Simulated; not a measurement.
**WS2 (2H monolayer): band gap by G0W0 on PBE**

How far does one-shot GW move the PBE gap of WS2 (2H monolayer)?

Method: PBE, then G0W0 on it, plane waves, PAW.

**What was measured.**

- Gap 2.238 ± 0.003 eV: free-particle direct gap at K; magneto-absorption of Rydberg excitons; 4 K; monolayer (exfoliated monolayer encapsulated in hBN) (“Revealing exciton masses and dielectric properties of monolayer semiconductors with high magnetic fields”, 2019, pmc:6744484).

- Gap 2.14 eV: transport (quasiparticle) gap of monolayer from electron and hole threshold voltage difference; ionic liquid gated FET transport; 240 K; monolayer (exfoliated monolayer on SiO2/Si covered by DEME-TFSI ionic liquid) (“Mono- and Bilayer WS2 Light-Emitting Transistors”, 2014, arxiv:1403.7551).

- Gap 2.73 eV: single-particle (quasiparticle) direct gap at K; two-photon photoluminescence excitation; monolayer (mechanically exfoliated monolayer) (“Exciton Binding Energy of Monolayer WS2”, 2014, arxiv:1403.5108).

- Gap 2 eV: optical gap, A exciton absorption peak in equilibrium (not the quasiparticle gap); differential reflectance microscopy; 300 K; monolayer (CVD-grown monolayer on sapphire, unexcited) on sapphire (“Observation of exciton redshift-blueshift crossover in monolayer WS2”, 2018, arxiv:1804.10347).

- Gap 1.968 eV: optical gap, neutral A exciton emission at K from PL; photoluminescence; monolayer (CVD-grown on Si/SiO2, flakes dispersed in ethanol for PL) on SiO2/Si (“Interface Kinetics Assisted Barrier Removal in Large Area 2D-WS2 Growth to Facilitate Mass Scale Device Production”, 2021, pmc:7829995).

This is a selection; 30 further reports are not listed.

### 1. The structure

The cell holds 3 atoms: 1 W and 2 S. Cell: a = 3.185 Å, b = 3.185 Å, c = 33.500 Å, α = 90.0°, β = 90.0°, γ = 120.0°. Vacuum lies along c.

The start is a generated structure, not a measured one. At the settings of the band run the largest force is still 0.10 eV/Å. Spin-orbit coupling is left out unless a step names it. The default PAW set here is soft_2. Its files were made with PBE. The Coulomb interaction is cut off across the vacuum.

### 2. Relaxing the structure

A relaxation at this level of theory: leftover forces would pass straight into the levels.

This step: DFT, PBE-D3(BJ), plane waves, PAW.

The input, input.yaml:

```yaml
crystal:
  lattice:
    - [3.185, 0.0, 0.0]
    - [-1.5925, 2.7582909111, 0.0]
    - [0.0, 0.0, 33.5]
  atoms:
    - { symbol: W, position: [0.3333333333, 0.6666666667, 0.5] }
    - { symbol: S, position: [0.6666666667, 0.3333333333, 0.5468656717] }
    - { symbol: S, position: [0.6666666667, 0.3333333333, 0.4531343283] }
  periodic: [true, true, false]
kpoints:
  mp_grid: { grid: [9, 9, 1] }
hamiltonian:
  xc: pbe
  dispersion: d3bj
scf:
  occupations: { method: fermi_dirac, width: 0.02 }
relax:
  f_tol: 0.01
  max_steps: 100
  cell: {}
```

Started as:

```console
$ dft run input.yaml --threads 3 --pin off --max-ram 92160MiB --backend cuda --events-out ev --progress --plain --runs-dir out --devices 1 --max-vram 13GiB
```

Numbers of over 12 decimals in the logs are rounded to 6 here.

The program printed:

```text
GPUs: using 1 of 1 available (devices: 1).
Engine: dft, x86_64-unknown-linux-gnu
Pseudopotentials: kind: paw
Pseudopotential: W, paw, valence charge 14, recommended cutoff 420 eV (normal), W.paw
Pseudopotential: S, paw, valence charge 6, recommended cutoff 420 eV (normal), S.paw
Functional definition: PBE
  parameter kappa = 0.804
  parameter beta = 0.066725
  exchange = pbe_x(kappa = kappa, mu = beta*pi^2/3)
  correlation = pbe_c(beta = beta)
device memory: the entry about to start is reckoned to put 1.4 GiB on a device that reports 45.9 GiB free (of which the cap on the GPU budget leaves the run 13.0 GiB)
GPU FFT provider: cuFFT
GPU libraries: cuBLAS 13.8.2, cuFFT 12.4.0, cuSOLVER 12.3.4
Crystal: 3 atoms, lattice volume = 294.303 Å³
Basis set: ecut = 420 eV, 5787 PW (Γ), exchange–correlation on 48×48×450 points (8 copies of the dense FFT grid, shifted against one another)
Bands: 17, of which v1, the nominal top of the filled ones, is band 13 counted from 1 (12 counted from 0)
Symmetry: 12 space group operations
Space group: P-6m2 (ITA 187), of the structure as read, at distance tolerance 6.7e-5 Å
k-points: 12 of 81 (time reversal used)
Non-local potential: W, projectors of the file, l = 0: 3, l = 1: 2, l = 2: 2, l = 3: 1
Non-local potential: S, projectors of the file, l = 0: 2, l = 1: 2, l = 2: 2
PAW form: soft (Blöchl's): semilocal exchange-correlation on the pseudo side does not see the compensation charge
PAW one-centre angular grid: W, 590 points (default); XC on 64 Gauss nodes
PAW one-centre angular grid: S, 110 points (default); XC on 64 Gauss nodes
Initial density: superposition of atomic densities (neutral atoms: chi_scale 0, normalization atom), corrected by the library's trained network
Initial wavefunctions: pseudopotential atomic-orbital guess
GPU buffer pool allocated for 129600 grid points (all kernels)
GPU transforms: local potential and band sums: pruned to the plane-wave sphere, on 24×24×225
Functional: x = pbe(κ = 0.804, μ = 0.219515), c = pbe(β = 0.066725)
SCF iter   1: F=—  HF=-12192.344384 eV  |F-HF|=—  |Δ(HF+E_count)|=         —  Δρ=2.44e-3  dr2=2.17e-2  ethr=1.77e-3  ⟨swp⟩=16.1  Hψ=2060  notcnv=0
preconditioner: auto → Resta (q_TF=auto, 1.821 Å⁻¹)  ε∞=2.1  [insulator: Δε(μ)=1.807 eV  Ē_g=8.667 eV  σ=0.020 eV  W_gap=1.00  n_scr=18 (ndim 8)  ℏωp=9.2 eV  f_vac=0.787  D(μ)=0.00/eV (n_scr^D=0)  ε∞_Penn≈2.1  vacuum switching on, ρ_ref=5.4e-3 e/Å³]
SCF iter   2: F=—  HF=-12192.350633 eV  |F-HF|=—  |Δ(HF+E_count)|=   6.25e-3  Δρ=1.66e-3  dr2=1.48e-2  ethr=8.33e-5  ⟨swp⟩=4.8  Hψ=681  notcnv=0
SCF iter   3: F=—  HF=-12192.349477 eV  |F-HF|=—  |Δ(HF+E_count)|=   1.16e-3  Δρ=9.29e-4  dr2=1.02e-3  ethr=5.70e-5  ⟨swp⟩=3.3  Hψ=379  notcnv=0
SCF iter   4: F=—  HF=-12192.351628 eV  |F-HF|=—  |Δ(HF+E_count)|=   2.15e-3  Δρ=1.50e-4  dr2=5.51e-5  ethr=3.92e-6  ⟨swp⟩=3.9  Hψ=561  notcnv=0
SCF iter   5: F=—  HF=-12192.351784 eV  |F-HF|=—  |Δ(HF+E_count)|=   1.56e-4  Δρ=2.84e-5  dr2=2.89e-6  ethr=2.12e-7  ⟨swp⟩=3.8  Hψ=491  notcnv=0
SCF iter   6: F=—  HF=-12192.351784 eV  |F-HF|=—  |Δ(HF+E_count)|=   4.15e-7  Δρ=8.86e-6  dr2=3.55e-7  ethr=1.11e-8  ⟨swp⟩=3.1  Hψ=368  notcnv=0
SCF iter   7: F=-12192.351784 eV  HF=-12192.351784 eV  |F-HF|=4.15e-9  |Δ(HF+E_count)|=   2.47e-7  Δρ=1.17e-6  dr2=4.26e-9  ethr=3.85e-10  ⟨swp⟩=8.2  Hψ=1127  notcnv=0
SCF 1 converged in 7 iterations: F = -12192.351784 eV  dr2 = 4.26e-9
  greatest PAW one-centre occupation: 1.000 electrons in one spin orbital (limit 2), on the W atom at site 0 (counted from 0), in its partial waves of l = 0
relax step   1: F+E_penalty+E_count = -12192.35178434 eV  Δ(F+E_penalty+E_count) = +0.000e0 eV  max|allowed force component| = 5.871e-2 eV/Å  Δτ_max = 0.0000 Å  P = -1.551 N/m  Ω = 294.303 Å³  fix = [c, alpha, beta]  reactions: c -0.000 N/m  (7 SCF iters, dr2 threshold 1.00e-7 eV, accepted)
[...]
relax step   2: F+E_penalty+E_count = -12192.35718131 eV  Δ(F+E_penalty+E_count) = -5.397e-3 eV  max|allowed force component| = 8.475e-2 eV/Å  Δτ_max = 0.0139 Å  P = +0.405 N/m  Ω = 287.760 Å³  energy of the carried Pulay correction = +2.083e-4 eV  fix = [c, alpha, beta]  reactions: c +0.000 N/m  (6 SCF iters, dr2 threshold 3.00e-7 eV, accepted)
[...]
relax step   3: F+E_penalty+E_count = -12192.35839306 eV  Δ(F+E_penalty+E_count) = -1.212e-3 eV  max|allowed force component| = 4.041e-2 eV/Å  Δτ_max = 0.0099 Å  P = +0.081 N/m  Ω = 289.600 Å³  energy of the carried Pulay correction = +1.493e-4 eV  fix = [c, alpha, beta]  reactions: c +0.000 N/m  (5 SCF iters, dr2 threshold 3.00e-7 eV, accepted)
[...]
relax step   4: F+E_penalty+E_count = -12192.35847566 eV  Δ(F+E_penalty+E_count) = -8.260e-5 eV  max|allowed force component| = 4.462e-4 eV/Å  Δτ_max = 0.0021 Å  P = -0.002 N/m  Ω = 289.590 Å³  energy of the carried Pulay correction = +1.496e-4 eV  fix = [c, alpha, beta]  reactions: c -0.000 N/m  (5 SCF iters, dr2 threshold 1.02e-7 eV, accepted)
[...]
relax step   5: F+E_penalty+E_count = -12192.35833264 eV  Δ(F+E_penalty+E_count) = +1.430e-4 eV  max|allowed force component| = 3.529e-4 eV/Å  Δτ_max = 0.0000 Å  P = -0.002 N/m  Ω = 289.590 Å³  fix = [c, alpha, beta]  reactions: c -0.000 N/m  stress off target by 1.78e-3 N/m on what of the cell is left free  SCF on the basis re-selected at this cell (its energy is not comparable with the rows above)  (8 SCF iters)
basis re-selected at this cell: Δ(F+E_penalty+E_count) = +1.430e-4 eV, ΔP = -0.000 N/m vs the last step (what re-selecting the basis moved, of the pressure what is left beyond the Pulay correction that the steps carried, after the strain that the cell walked since its last selection, with what the two solves' SCF thresholds leave and, on support functions, any second-order correction that the steps lacked; it is no m [...]
SCF converged after 8 iterations
Free energy (F): -12192.358333 eV
Harris-Foulkes:  -12192.358333 eV  (|F-HF|=1.09e-11)
Internal energy: -12192.358333 eV  (E = F + TS)
E sigma→0 (E₀):  -12192.358333 eV
Fermi energy:    -4.726368 eV
--- Per-component energies (eV) ---
  E_band       = -622.084384
  E_kinetic    = 666.302076
  E_local      = -50660.704389  (includes V_loc(G=0)·N_el)
  E_nonlocal   = 57.290558
  E_hartree    = 24932.539414
  E_xc         = -462.121025
  E_vxc        = -414.959512  (∫ρ·V_xc dr)
  E_paw        = -9763.127953  (= ΣΔE_a)
  E_vpaw       = -135.091819  (= ΣTr[D̂ρ^β])
  E_aug_tail   = -0.000062  (compensation charges beyond the density's cutoff)
  E_ewald      = 23038.392666
  E_disp       = -0.929617  (pairwise vdW)
  E_smearing   = -0.000000  (= −TS)
  E_closure    = 0.000000  (closes the sum)
  Σ components = -12192.358333   (vs F -12192.358333, Δ=0.00e0)
--- Forces (eV/Å), atoms counted from 1 ---
  atom   1  W      0.00000000     0.00000000     0.00000000
  atom   2  S      0.00000000     0.00000000    -0.00035289
  atom   3  S     -0.00000000     0.00000000     0.00035289
  max |Σ_I F_I| component: 2.78e-17 eV/Å
--- 2D stress c σ (N/m, compression-positive) ---
       -0.001779      -0.000000       0.000000
       -0.000000      -0.001779       0.000000
        0.000000       0.000000      -0.000000
  P = ½ c Tr σ = -0.0018 N/m
--- Band table (eV; the first three rows and the last of 12) ---
  k-point 0: bands = [... 9 lower, -7.8801, -7.2532, -7.2532, -5.8193, -2.7469, -2.7469, -2.6150, -2.6150]
  k-point 1: bands = [... 9 lower, -8.2988, -7.5649, -7.0595, -5.9191, -3.0757, -2.8813, -2.7888, -2.3831]
  k-point 2: bands = [... 9 lower, -8.1893, -7.7854, -7.2768, -6.4202, -3.4334, -3.0680, -2.6324, -1.6896]
  k-point 11: bands = [... 9 lower, -9.5818, -8.9744, -8.1157, -5.6864, -3.7663, -2.3940, -1.6157, -0.0478]
--- Relaxed structure (4 steps of the walk, 4 accepted, 1 SCFs on fresh bases) ---
  F+E_penalty+E_count = -12192.35833264 eV   max|allowed force component| = 3.529e-4 eV/Å   (the final SCF, on the basis selected at the relaxed cell)
  cell:  # Å, volume = 289.5901 Å³
    - [3.159397, -1.4212730185532468e-18, 0]
    - [-1.579698, 2.736118, 0]
    - [0, 0, 33.5]
  atoms:
    - { symbol: W, position: [0.333333, 0.666667, 0.5] }
    - { symbol: S, position: [0.666667, 0.333333, 0.547048] }
    - { symbol: S, position: [0.666667, 0.333333, 0.452952] }
```

Run time: 8.3 s. Hardware: 1 × NVIDIA H100 80GB HBM3 (shared by 6 runs) with 3 threads of AMD EPYC 7R13 (Zen 3), shared host; peak memory 0.98 GiB; 6.7 s of CPU time.

The steps of the relaxation:

```
step  energy less that of the first step (eV)  largest force component (eV/Å)  volume (Å³)
   1                                   0.0000                          0.0587       294.30
   2                                  -0.0054                          0.0848       287.76
   3                                  -0.0066                          0.0404       289.60
   4                                  -0.0067                          0.0004       289.59
  5*                                  -0.0065                          0.0004       289.59
```

Relaxation steps marked * repeat the geometry before them on a plane-wave basis chosen anew for their cell, so energy and pressure can jump there.

Forces are held to the 12 operations that the run works with; a distortion that breaks them can't arise in this run.

| cell as run | before | after | change |
| --- | --- | --- | --- |
| a (Å) | 3.185 | 3.159 | -0.8 % |
| b (Å) | 3.185 | 3.159 | -0.8 % |

Final coordinates:

```xyz
3
Lattice="3.1594 0.0000 0.0000 -1.5797 2.7361 0.0000 0.0000 0.0000 33.5000" Properties=species:S:1:pos:R:3
W     0.0000    1.8241   16.7500
S     1.5797    0.9120   18.3261
S     1.5797    0.9120   15.1739
```

### 3. The PBE band structure

Levels along a band path, at the cheap level, show where the edges lie and whether the meshes to come will hold them.

This step: DFT, PBE, plane waves, PAW.

The cell differs from the one that the last finished run ended in (c 33.500 → 29.500 Å).

The input, input.yaml:

```yaml
crystal:
  lattice:
    - [3.1593966215, 0.0, 0.0]
    - [-1.5796983107, 2.7361177348, 0.0]
    - [0.0, 0.0, 29.5]
  atoms:
    - { symbol: W, position: [0.3333333333, 0.6666666667, 0.5] }
    - { symbol: S, position: [0.6666666667, 0.3333333333, 0.5534272555] }
    - { symbol: S, position: [0.6666666667, 0.3333333333, 0.4465727445] }
  periodic: [true, true, false]
kpoints:
  mp_grid: { grid: [9, 9, 1] }
  band_path:
    path:
      - [0, 0, 0]
      - [0.5, 0, 0]
      - [0.3333333333333, 0.3333333333333, 0]
      - [0, 0, 0]
    npoints: 10
hamiltonian:
  xc: pbe
scf:
  occupations: { method: fermi_dirac, width: 0.02 }
  n_extra_bands: 5
output:
  eigenvalues: true
  forces: true
  stress: true
  write_density: true
  write_potential: true
  elf: true
  volumetric_format: npy
```

The program printed:

```text
[...]
GPUs: using 1 of 1 available (devices: 1).
[...]
GPU FFT provider: cuFFT
GPU libraries: cuBLAS 13.8.2, cuFFT 12.4.0, cuSOLVER 12.3.4
Crystal: 3 atoms, lattice volume = 255.012 Å³
Basis set: ecut = 420 eV, 4935 PW (Γ), exchange–correlation on 48×48×400 points (8 copies of the dense FFT grid, shifted against one another)
Bands: 18, of which v1, the nominal top of the filled ones, is band 13 counted from 1 (12 counted from 0)
Symmetry: 12 space group operations
[...]
k-points: 12 of 81 (time reversal used)
[...]
GPU buffer pool allocated for 115200 grid points (all kernels)
[...]
SCF iter   1: F=—  HF=-12191.421787 eV  |F-HF|=—  |Δ(HF+E_count)|=         —  Δρ=2.70e-3  dr2=2.44e-2  ethr=1.77e-3  ⟨swp⟩=16.7  Hψ=2309  notcnv=0
[...]
SCF iter   7: F=-12191.428713 eV  HF=-12191.428713 eV  |F-HF|=4.21e-8  |Δ(HF+E_count)|=   5.50e-8  Δρ=3.01e-6  dr2=2.39e-8  ethr=3.85e-10  ⟨swp⟩=27.3  Hψ=2728  notcnv=0
SCF 1 converged in 7 iterations: F = -12191.428713 eV  dr2 = 2.39e-8
[...]
NSCF: frozen V_eff on 31 k-points, pencils in batches of 32, up to order 80
WARN: The input density's exchange-correlation potential varies sharply where the density is thin. Do not read a vacuum level from v_tot or v_xc, or from such a field of the output density. On a cell that repeats whose density bears no net charge and no dipole along the vacuum's axis use v_es (v_loc + v_h of the components); under efield.dipole_correction with no amplitude use v_es + v_field, which holds any external [...]
SCF converged after 7 iterations
Free energy (F): -12191.428713 eV
[...]
Internal energy: -12191.428713 eV  (E = F + TS)
E sigma→0 (E₀):  -12191.428713 eV
Fermi energy:    -4.726160 eV
[...]
--- Forces (eV/Å), atoms counted from 1 ---
  atom   1  W      0.00000000     0.00000000     0.00000000
  atom   2  S      0.00000000     0.00000000     0.10033195
  atom   3  S      0.00000000     0.00000000    -0.10033195
  max |Σ_I F_I| component: 3.24e-17 eV/Å
--- 2D stress c σ (N/m, compression-positive) ---
        1.816386       0.000000       0.000000
        0.000000       1.816386       0.000000
        0.000000       0.000000       0.000000
  P = ½ c Tr σ = 1.8164 N/m
--- Band table (eV; the first three rows and the last of 12) ---
  k-point 0: bands = [... 9 lower, -7.8799, -7.2530, -7.2530, -5.8192, -2.7467, -2.7467, -2.6149, -2.6149, ... 1 higher]
  k-point 1: bands = [... 9 lower, -8.2986, -7.5647, -7.0594, -5.9189, -3.0755, -2.8812, -2.7886, -2.3829, ... 1 higher]
  k-point 2: bands = [... 9 lower, -8.1892, -7.7852, -7.2767, -6.4201, -3.4332, -3.0678, -2.6323, -1.6895, ... 1 higher]
  k-point 11: bands = [... 9 lower, -9.5817, -8.9742, -8.1155, -5.6862, -3.7661, -2.3938, -1.6155, -0.0476, ... 1 higher]
```

The job ended after 4.6 s (1 × NVIDIA H100 80GB HBM3 (shared by 6 runs) with 3 threads; peak memory 0.98 GiB).

Numbers from this step:

```
filled bands                    : 13
gap                             : 1.920 eV
valence top at                  : K
conduction bottom at            : K
least direct gap                : 1.920 eV
cell height                     : 29.5 Å
thickness between outer atoms   : 3.152 Å
ionisation potential (top face) : 5.686 eV
electron affinity (top face)    : 3.766 eV
```

The gap is direct, at (0.333, 0.333, 0.000).

The electronic bands at the labelled points (eV, zero at the top of the highest nominally filled band):

```
  point  band 10  band 11  band 12  band 13  band 14  band 15  band 16  band 17
      Γ    -2.19    -1.57    -1.57    -0.13     2.94     2.94     3.07     3.07
halfway    -2.66    -1.95    -1.69    -0.90     2.28     2.58     3.20     4.15
      M    -3.40    -2.19    -1.21    -0.95     2.95     3.37     4.05     4.75
halfway    -3.46    -2.79    -2.20    -0.43     2.62     3.64     3.81     4.83
      K    -3.90    -3.29    -2.43     0.00     1.92     3.29     4.07     5.64
halfway    -3.47    -2.25    -1.38    -0.88     2.00     2.83     3.02     4.59
      Γ    -2.19    -1.57    -1.57    -0.13     2.94     2.94     3.07     3.07
```

ELF in the ca plane at fractional y = 0.333, with atoms of S within 0.2 Å of it. It is the smooth field of the valence electrons, not physical close to the nuclei.

Values, 5 rows by 16 columns, each cell a mean:
```
0.00 0.00 0.00 0.00 0.02 0.34 0.83 0.75 0.45 0.47 0.75 0.82 0.33 0.02 0.00 0.00
0.00 0.00 0.00 0.00 0.04 0.53 0.91 0.31 0.48 0.49 0.31 0.91 0.51 0.04 0.00 0.00
0.00 0.00 0.00 0.00 0.02 0.35 0.83 0.73 0.45 0.46 0.73 0.82 0.33 0.02 0.00 0.00
0.00 0.00 0.00 0.00 0.00 0.04 0.26 0.43 0.27 0.27 0.43 0.25 0.04 0.00 0.00 0.00
0.00 0.00 0.00 0.00 0.00 0.03 0.24 0.41 0.25 0.25 0.42 0.23 0.03 0.00 0.00 0.00
```
Columns run along c (16.0 Å, from fractional 0.20 to 0.74 of the cell), rows up along a (3.2 Å). Atoms in or near the plane, at fractional coordinates: S at (0.55, 0.67), S at (0.45, 0.67).

Valence density in the ca plane at fractional y = 0.333, with atoms of S within 0.2 Å of it. It is the smooth field of the valence electrons, not physical close to the nuclei.

Ten even steps from '0' (0.0 e/Å³) to '9' (1.2 e/Å³), each cell a mean:
```
00000000000000000136775323467742000000000000
00000000000000000279797322598894100000000000
00000000000000000387277322683495100000000000
00000000000000000269897322588884100000000000
00000000000000000135664333456641000000000000
00000000000000000011223465322210000000000000
00000000000000000001112586321100000000000000
00000000000000000012333454333210000000000000
```
Columns run along c (16.0 Å, from fractional 0.20 to 0.74 of the cell), rows up along a (3.2 Å). Atoms in or near the plane, at fractional coordinates: S at (0.55, 0.67), S at (0.45, 0.67).

(Part 1 of 2 ends here.)

[Paths, hosts, dates, memory and timing lines, banners, echoed tables and standing remarks are left out of the program output.]

[Logs are printed without paths, hosts, clocks, repeated set-up lines and the standing remarks that a program may print on its own settings, such as how far it seeks lower states.]

[Runs of the session that timed out or met a known fault of the program may be left out.]

[Cells called generated may have been cut or substituted from an entry of the Crystallography Open Database or the Materials Project.]

[Hosts, paths, dates, database ids (printed as entryN), source tags and the programs' standing remarks are cut or masked in the printed files.]
